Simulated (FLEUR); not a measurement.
## EuS: one coupling from two orders, and a test

Aim: get Heisenberg couplings of EuS from the energies of collinear orders, with pencil and paper, and test them on an order left out of the fit.

Program: FLEUR MaX-R8.1. Level of theory: PW91 with U = 4.8 eV on Eu f; all-electron FLAPW, Dirac cores, scalar-relativistic bands. Results are calculated unless marked as measured.

**Measured values to reproduce.**

“Crystal-field mediated electronic transitions of EuS up to 35 GPa” (2022, pmc:8786971) quotes from earlier work for EuS, NaCl-type (B1) (quoted from earlier work): ordering temperature (Curie temperature) 16.2 K [Literature value quoted in the introduction; the same 16.2 K is also printed for EuSe and …].

The database entry behind the starting cell differs from later determinations by our own check (0.1 to 0.3 % short, probably kX units), so it need not match the best structure at ambient conditions.

## 1. The starting structure

The structure is cubic, space group Fm-3m (No. 225). Conventional cell: a = 5.957 Å, b = 5.957 Å, c = 5.957 Å, α = 90.00°, β = 90.00°, γ = 90.00°. Nearest to Eu lie 6 S at 2.98 Å. S has 6 Eu at 2.98 Å nearest. Farther neighbours and most contacts between anions are not listed.

## 2. The parallel order

All energies count from this run. The U counters the self-interaction that shrinks the moments of a localised shell.

The file n_mmp_mat seeds the f occupations with whole cubic orbitals by Hund's first rule, so that the U acts from the first pass. inpgen writes inp.xml from crystal.txt; cutoffs, mixing, functional, smearing and local orbitals are then set in the file. The k list default-1 (kpts.xml, not shown) is a Γ-centred 6×6×6 mesh; where the ranks do not divide the number of points, some are split in two of half the weight.

inp.xml

```
<?xml version="1.0" encoding="UTF-8" standalone="no"?>
<fleurInput fleurInputVersion="0.39">
   <comment>
      EuS
   </comment>
   <calculationSetup>
      <cutoffs Kmax="3.6" Gmax="10.8" GmaxXC="10.8" numbands="0"/>
      <scfLoop itmax="130" minDistance="0.0001" maxIterBroyd="15" imix="Anderson" alpha="0.05" precondParam="0.0" spinf="2.0" sdNocoIR="T"/>
      <coreElectrons ctail="T" frcor="F" kcrel="0" coretail_lmax="0"/>
      <xcFunctional name="pw91" relativisticCorrections="F"/>
      <magnetism jspins="2"/>
      <soc l_soc="F" theta="0.0" phi="0.0" spav="F"/>
      <expertModes spex="0" secvar="F"/>
      <geometryOptimization l_f="F" forcealpha="1.0" forcemix="BFGS" epsdisp="0.00001" epsforce="0.00001"/>
      <ldaU l_linMix="F" mixParam="0.05" spinf="1.0"/>
   </calculationSetup>
   <cell>
      <bzIntegration valenceElectrons="23.0" mode="hist" fermiSmearingEnergy="0.00110248">
         <kPointListSelection listName="default-1"/>
         <xi:include xmlns:xi="http://www.w3.org/2001/XInclude" href="kpts.xml"> </xi:include>
      </bzIntegration>
      <xi:include xmlns:xi="http://www.w3.org/2001/XInclude" href="sym.xml"> </xi:include>
      <bulkLattice scale="1.0">
         <bravaisMatrix>
            <row-1>    0.0000000000000000     5.6285492621210995     5.6285492621210995</row-1>
            <row-2>    5.6285492621210995     0.0000000000000000     5.6285492621210995</row-2>
            <row-3>    5.6285492621210995     5.6285492621210995     0.0000000000000000</row-3>
         </bravaisMatrix>
      </bulkLattice>
   </cell>
   <atomSpecies>
      <species name="Europium (7.000" element="Eu" atomicNumber="63">
         <mtSphere radius="2.8" gridPoints="925" logIncrement="0.014"/>
         <atomicCutoffs lmax="10" lnonsphr="8"/>
         <electronConfig flipSpins="F">
            <coreConfig>(1s1/2) (2s1/2) (2p1/2) (2p3/2) (3s1/2) (3p1/2) (3p3/2) (4s1/2) (3d3/2) (3d5/2) (4p1/2) (4p3/2) (4d3/2) (4d5/2)</coreConfig>
            <valenceConfig>(5s1/2) (5p1/2) (5p3/2) (6s1/2) (4f5/2) (4f7/2)</valenceConfig>
            <stateOccupation state="(4f5/2)" spinUp="3.0" spinDown="0.0"/>
            <stateOccupation state="(4f7/2)" spinUp="4.0" spinDown="0.0"/>
         </electronConfig>
         <energyParameters s="6" p="6" d="5" f="4"/>
         <ldaU l="3" U="4.8" J="0.0" l_amf="F"/>
         <lo type="SCLO" l="0" n="5" eDeriv="0"/>
         <lo type="SCLO" l="1" n="5" eDeriv="0"/>
      </species>
      <species name="Sulfur (S)" element="S" atomicNumber="16">
         <mtSphere radius="2.17" gridPoints="717" logIncrement="0.016"/>
         <atomicCutoffs lmax="8" lnonsphr="6"/>
         <electronConfig flipSpins="F">
            <coreConfig>(1s1/2) (2s1/2) (2p1/2) (2p3/2)</coreConfig>
            <valenceConfig>(3s1/2) (3p1/2) (3p3/2)</valenceConfig>
            <stateOccupation state="(3p1/2)" spinUp="0.666667" spinDown="0.666667"/>
            <stateOccupation state="(3p3/2)" spinUp="1.333333" spinDown="1.333333"/>
         </electronConfig>
         <energyParameters s="3" p="3" d="3" f="4"/>
      </species>
   </atomSpecies>
   <atomGroups>
      <atomGroup species="Europium (7.000">
         <relPos label="                   1">.0000000000 .0000000000 .0000000000</relPos>
         <force calculate="T" relaxXYZ="TTT"/>
      </atomGroup>
      <atomGroup species="Sulfur (S)">
         <relPos label="                   2">1.000/2.000 1.000/2.000 1.000/2.000</relPos>
         <force calculate="T" relaxXYZ="TTT"/>
      </atomGroup>
   </atomGroups>
   <output dos="F" band="F" slice="F">
      <bandDOS minEnergy="-.5*Htr" maxEnergy="0.5*Htr" sigma="0.015" storeEVData="T"/>
      <plotting iplot="0" polar="F">
         <plot TwoD="T" vec1="  1.0  0.0  0.0" vec2="  0.0  1.0  0.0" vec3="  0.0  0.0  1.0" zero="  0.0  0.0  0.0" file="plot"/>
      </plotting>
      <moessbauerParams electricFieldGradient="F" isomerShift="F" coreHyperfine="F" valenceHyperfine="F"/>
   </output>
</fleurInput>
```

crystal.txt

```
EuS
&input film=F cartesian=F /
0.00000000000  2.97850000000  2.97850000000
2.97850000000  0.00000000000  2.97850000000
2.97850000000  2.97850000000  0.00000000000
1.8897261246
1.0 1.0 1.0

2
63 0.00000000000  0.00000000000  0.00000000000 : 7.000
16 0.50000000000  0.50000000000  0.50000000000

&kpt div1=6 div2=6 div3=6 gamma=T /
```

Started as:

```bash
OMP_NUM_THREADS=1 inpgen -f crystal.txt > inpgen.log  # inp.xml is then edited as shown
OMP_NUM_THREADS=1 mpirun -n 4 fleur_MPI > fleur.log
```

The program printed:

```text
Welcome to FLEUR        (www.flapw.de)
      MaX-Release 8.1          (www.max-centre.eu)

 ========== k-point set info ==========
 Selected k-point list: default-1
 k-point list type: mesh
 6 x 6 x 6
 Number of k points: 16

 [... set-up left out ...]
 Iteration:     1   Distance:       6.81502751 me/bohr^3
 Iteration:     2   Distance:       5.95393362 me/bohr^3
 Iteration:     3   Distance:       2.97789943 me/bohr^3
 Iteration:     4   Distance:       2.53236800 me/bohr^3
 Iteration:     5   Distance:       1.65775435 me/bohr^3
[...]
[... left out ...]
            <freeEnergy value="-11253.2734732544"/>
            <extrapolationTo0K value="-11253.2734730357"/>
         </totalEnergy>
         [... left out ...]
         <ldaUDensityMatrixConvergence>
            <distance spin="1" distance="0.000000"/>
            <distance spin="2" distance="0.000000"/>
         </ldaUDensityMatrixConvergence>
         <densityConvergence units="me/bohr^3">
            <chargeDensity spin="1" distance="0.0000173635"/>
            <chargeDensity spin="2" distance="0.0000152136"/>
            <overallChargeDensity distance="0.0000314190"/>
            <spinDensity distance="0.0000088731"/>
         </densityConvergence>
      </iteration>
```

It took 11 s on 4 MPI ranks of Arm Neoverse V1, shared host; peak memory 0.23 GiB; 45 s of CPU time.

Spin moment in the muffin-tin sphere by atom:

```tsv
atom	spin moment in the muffin-tin sphere (μB)
Eu1	6.93
S2	-0.06
```

Read from the output:

- free energy: -306217.1710 eV
- program's band gap on this mesh (in a metal only a level spacing): 0.3734 eV
- magnetization: 7 μB
- final state: ferromagnetic, with opposed induced moments

After 15 cycles the largest moment stands at 6.93 μB.

## 3. The orders used for the fit

The other orders were run with the same settings, on meshes that hold the same points. Free energies are divided by the number of Eu atoms; q is in fractions of the reciprocal vectors of the first run's cell.

```tsv
order	atoms	mesh	free energy (eV)	eV per Eu	largest moment (μB)
F +	2	6×6×6	-306217.1710	-306217.1710	6.93
AF q=(0,1/2,1/2) +-	4	6×3×6	-612434.3274	-306217.1637	6.92
```

## 4. Counting neighbours

With E = −Σ J e_i·e_j over ordered pairs of unit vectors, turning a neighbour from parallel to opposed costs 2J a Eu atom. So an order lies 2 Σ n J over the parallel one, n being the opposed neighbours in each shell.

```tsv
shell	distance (Å)	neighbours	opposed in AF q=(0,1/2,1/2) +-	opposed in AF q=(0,0,1/2) +-
J1	4.21	12	8	6
J2	5.96	6	0	6
```

Only J1 is kept.

## 5. Solving

```
2 × 8 × J1 = +7.3 meV    (AF q=(0,1/2,1/2) +-)
J1 = +0.46 meV
```

## 6. The test

The couplings now give the orders that were left out:

```
2 × 6 × (+0.46) = +5.5 meV    (AF q=(0,0,1/2) +-)
```

The runs themselves:

```tsv
order	atoms	mesh	free energy (eV)	eV per Eu	largest moment (μB)	over the parallel order (meV)	foretold (meV)
AF q=(0,0,1/2) +-	4	6×6×3	-612434.3335	-306217.1668	6.93	+4.3	+5.5
```

## 7. One more shell

One try is to add the next shell, though changing moments can also cause the miss. Both differences then fix both couplings, and no order is left for a test.

```
2 × 8 × J1 = +7.3 meV    (AF q=(0,1/2,1/2) +-)
2 × 6 × J1 + 2 × 6 × J2 = +4.3 meV    (AF q=(0,0,1/2) +-)
J1 = +0.46 meV
J2 = -0.10 meV
```

## 8. Mean-field temperature

```
gain of F + over disorder = (12 − 2 × 0) × (+0.46) + (6 − 2 × 0) × (-0.10) = 4.9 meV
T = 2 × 4.9 / (3 × 0.08617) = 38 K
```

## 9. Results

| Item | Value |
| --- | --- |
| effective coupling of the reversed pairs, counted on J1 (Eu–Eu at 4.21 Å) | 0.46 meV |
| largest miss on the orders left out | 1.2 meV |
| J1 with two shells | 0.46 meV |
| J2 with two shells | -0.1 meV |
| mean-field ordering temperature | 38 K |

The model misses the order left out by 1.2 meV, 17 % of the largest distance from the parallel order, so it holds only roughly. With the next shell added the couplings are J1 = +0.46 and J2 = -0.10 meV, untested. The largest moments of the orders differ by 0.14 % of the greatest. One difference fixes one number: it sums all reversed shells and need not be the coupling of the nearest one, even in sign. Mean field overstates the temperature of the model, and classical spins understate it for small quantum spins, by up to the factor (S+1)/S. The f shell is half filled, so the spin-only picture is fair.

Calculation against experiment:

| quantity | measured | PW91 with U = 4.8 eV on Eu f |
| --- | --- | --- |
| ordering temperature (mean field) (K) | 16.2 | 38.1 (+135.0 %) |

Measured values from pmc:8786971 (2022).

**Verdict.** The ordering temperature is off by +135.0 %: a clear miss. No cell relaxation is part of this session.

[Logs and program files are shortened in this print: banners, set-up blocks, solver, clock and traceback lines can be left out without a mark of their own.]

[Logs are printed without paths, hosts, clocks, repeated set-up lines and the standing remarks that a program may print on its own settings, such as how far it seeks lower states.]

[Hosts, paths, dates, database ids (printed as entryN), source tags and the programs' standing remarks are cut or masked in the printed files.]

[Where a cell is said to come from a database of computed structures, the database is the Materials Project.]
